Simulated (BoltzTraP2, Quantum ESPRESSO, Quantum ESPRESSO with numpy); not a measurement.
Computed results, one entry a study.

```
! title: What limits the mobility in NaCl
! method: DFT PBE, scalar-relativistic, plane waves, PseudoDojo norm-conserving pseudopotentials
! program: Quantum ESPRESSO 7.5 and Quantum ESPRESSO with numpy post-processing
! settings of one run: cutoff 88 Ry, 8×8×8 k-mesh, fixed occupations, acoustic sum rule “simple”, q direction (1, 0, 0)
! notes: The database entry behind the starting cell differs from later determinations by our own check (an axis about 0.4 % short against later determinations). The continuum model cannot tell whether a carrier traps itself on a few atoms, as holes do in many halides and oxides. Two models stand side by side: the polaron model dresses the carrier and counts polar modes alone, while the relaxation-time model keeps the bare mass and adds acoustic and impurity scattering, so their mobilities need not agree. Hellwarth’s formula also reads low where kT is well under the phonon energy, by about 3kT/2ħω. These are closed-form models on parabolic, isotropic bands, good for trends. They leave out intervalley, optical deformation and piezoelectric scattering, so where polar coupling is weak the mobilities can be several times too high, for holes up to ten times. Semilocal functionals usually give gaps that are too small, and light masses that are too light along with them. Without spin–orbit coupling the valence top is threefold; the coupling would split off one band and change the heavy-hole masses.
! electron polaron: α = 2.96, binding 99.1 meV, Hellwarth mobility (polar modes) 17 cm²/Vs at 300 K
! hole polaron: α = 8.91, binding 364 meV, Hellwarth mobility (polar modes) 0.132 cm²/Vs at 300 K
! electron mobility, model, 300 K, 1e17 cm⁻³: 34.4 cm²/Vs
! electron hydrogenic level: 155 meV, effective-mass donor or acceptor, conductivity mass and static constant
! electron bohr radius: 7.85 Å
CELL_PARAMETERS angstrom
0.00000 2.81000 2.81000
2.81000 0.00000 2.81000
2.81000 2.81000 0.00000
ATOMIC_POSITIONS crystal
Na 0.00000 0.00000 0.00000
Cl 0.50000 0.50000 0.50000
```

Measured cost of this study's runs, whether or not they are used above (NaCl, 2 atoms), on shared hosts:

| program | run | level | k-mesh | cutoff | dense mesh | hardware | runs | wall time |
| --- | --- | --- | --- | --- | --- | --- | --- | --- |
| Quantum ESPRESSO's pw.x | SCF | PBE | 6×6×6 to 8×8×8 | 45 Ry to 88 Ry | – | 8 MPI ranks of Arm Neoverse V2 | 12 | 2.1 to 4.2 s each |
| Quantum ESPRESSO's pw.x | states at fixed density | PBE | 16×16×16 to 20×20×20 | 45 Ry to 88 Ry | 16×16×16 to 20×20×20 | 8 MPI ranks of Arm Neoverse V2 | 5 | 6.9 to 19 s each |
| Quantum ESPRESSO's pw.x | bands at fixed density | PBE | – | 45 Ry to 88 Ry | – | 8 MPI ranks of Arm Neoverse V2 | 10 | 1.2 to 8.3 s each |
| BoltzTraP2 | BoltzTraP2 interpolation and integration | PBE | – | – | 16×16×16 to 20×20×20 | 8 threads of Arm Neoverse V2 | 3 | 3.3 to 4 s each |
| Quantum ESPRESSO's ph.x | phonons by linear response | PBE | 8×8×8 | 88 Ry | – | 8 MPI ranks of Arm Neoverse V2 | 1 | 54 s |
| Quantum ESPRESSO's dynmat.x | zone-centre modes, IR and Raman | PBE | 8×8×8 | 88 Ry | – | 1 thread of Arm Neoverse V2 | 2 | 0.47 s each |
| Quantum ESPRESSO's pw.x | SCF | LDA | 6×6×6 to 8×8×8 | 88 Ry | – | 8 MPI ranks of Arm Neoverse V2 | 7 | 2.1 to 3.2 s each |
| Quantum ESPRESSO's pw.x | states at fixed density | LDA | 18×18×18 | 88 Ry | 18×18×18 | 8 MPI ranks of Arm Neoverse V2 | 1 | 15 s |
| Quantum ESPRESSO's pw.x | bands at fixed density | LDA | – | 88 Ry | – | 8 MPI ranks of Arm Neoverse V2 | 7 | 1.2 to 8 s each |
| BoltzTraP2 | BoltzTraP2 interpolation and integration | LDA | – | – | 18×18×18 | 8 threads of Arm Neoverse V2 | 1 | 3.3 s |
| Quantum ESPRESSO's pw.x | SCF | PBEsol | 6×6×6 to 8×8×8 | 88 Ry | – | 8 MPI ranks of Arm Neoverse V2 | 7 | 2.5 to 3.9 s each |
| Quantum ESPRESSO's pw.x | states at fixed density | PBEsol | 18×18×18 | 88 Ry | 18×18×18 | 8 MPI ranks of Arm Neoverse V2 | 1 | 15 s |
| Quantum ESPRESSO's pw.x | bands at fixed density | PBEsol | – | 88 Ry | – | 8 MPI ranks of Arm Neoverse V2 | 7 | 1.2 to 8.1 s each |
| BoltzTraP2 | BoltzTraP2 interpolation and integration | PBEsol | – | – | 18×18×18 | 8 threads of Arm Neoverse V2 | 1 | 3 s |
| Quantum ESPRESSO's pw.x | SCF | PBE, spin-orbit | 8×8×8 | 88 Ry | – | 8 MPI ranks of Arm Neoverse V2 | 1 | 12 s |
| Quantum ESPRESSO's pw.x | states at fixed density | PBE, spin-orbit | 16×16×16 | 88 Ry | 16×16×16 | 8 MPI ranks of Arm Neoverse V2 | 1 | 53 s |
| Quantum ESPRESSO's pw.x | bands at fixed density | PBE, spin-orbit | – | 88 Ry | – | 8 MPI ranks of Arm Neoverse V2 | 1 | 34 s |
| Quantum ESPRESSO's pw.x | cell relaxation | PBE | 8×8×8 | 88 Ry | – | 8 MPI ranks of Arm Neoverse V2 | 1 | 20 s |
| Quantum ESPRESSO's pw.x | SCF (altered settings) | PBE | 8×8×8 | 22 Ry | – | 8 MPI ranks of Arm Neoverse V2 | 1 | 1 s |
| Quantum ESPRESSO's pw.x | states at fixed density (altered settings) | PBE | 18×18×18 | 22 Ry | 18×18×18 | 8 MPI ranks of Arm Neoverse V2 | 1 | 2.4 s |
| Quantum ESPRESSO's pw.x | bands at fixed density (altered settings) | PBE | – | 22 Ry | – | 8 MPI ranks of Arm Neoverse V2 | 1 | 1.5 s |

Each time is that of one step. Some steps read the files of earlier runs, which need not all be listed here.

[Launcher and loader lines and one remark on files are left out of these logs.]

[Logs are printed without paths, hosts, clocks, repeated set-up lines and the standing remarks that a program may print on its own settings, such as how far it seeks lower states.]

[Hosts, paths, dates, database ids (printed as entryN), source tags and the programs' standing remarks are cut or masked in the printed files.]
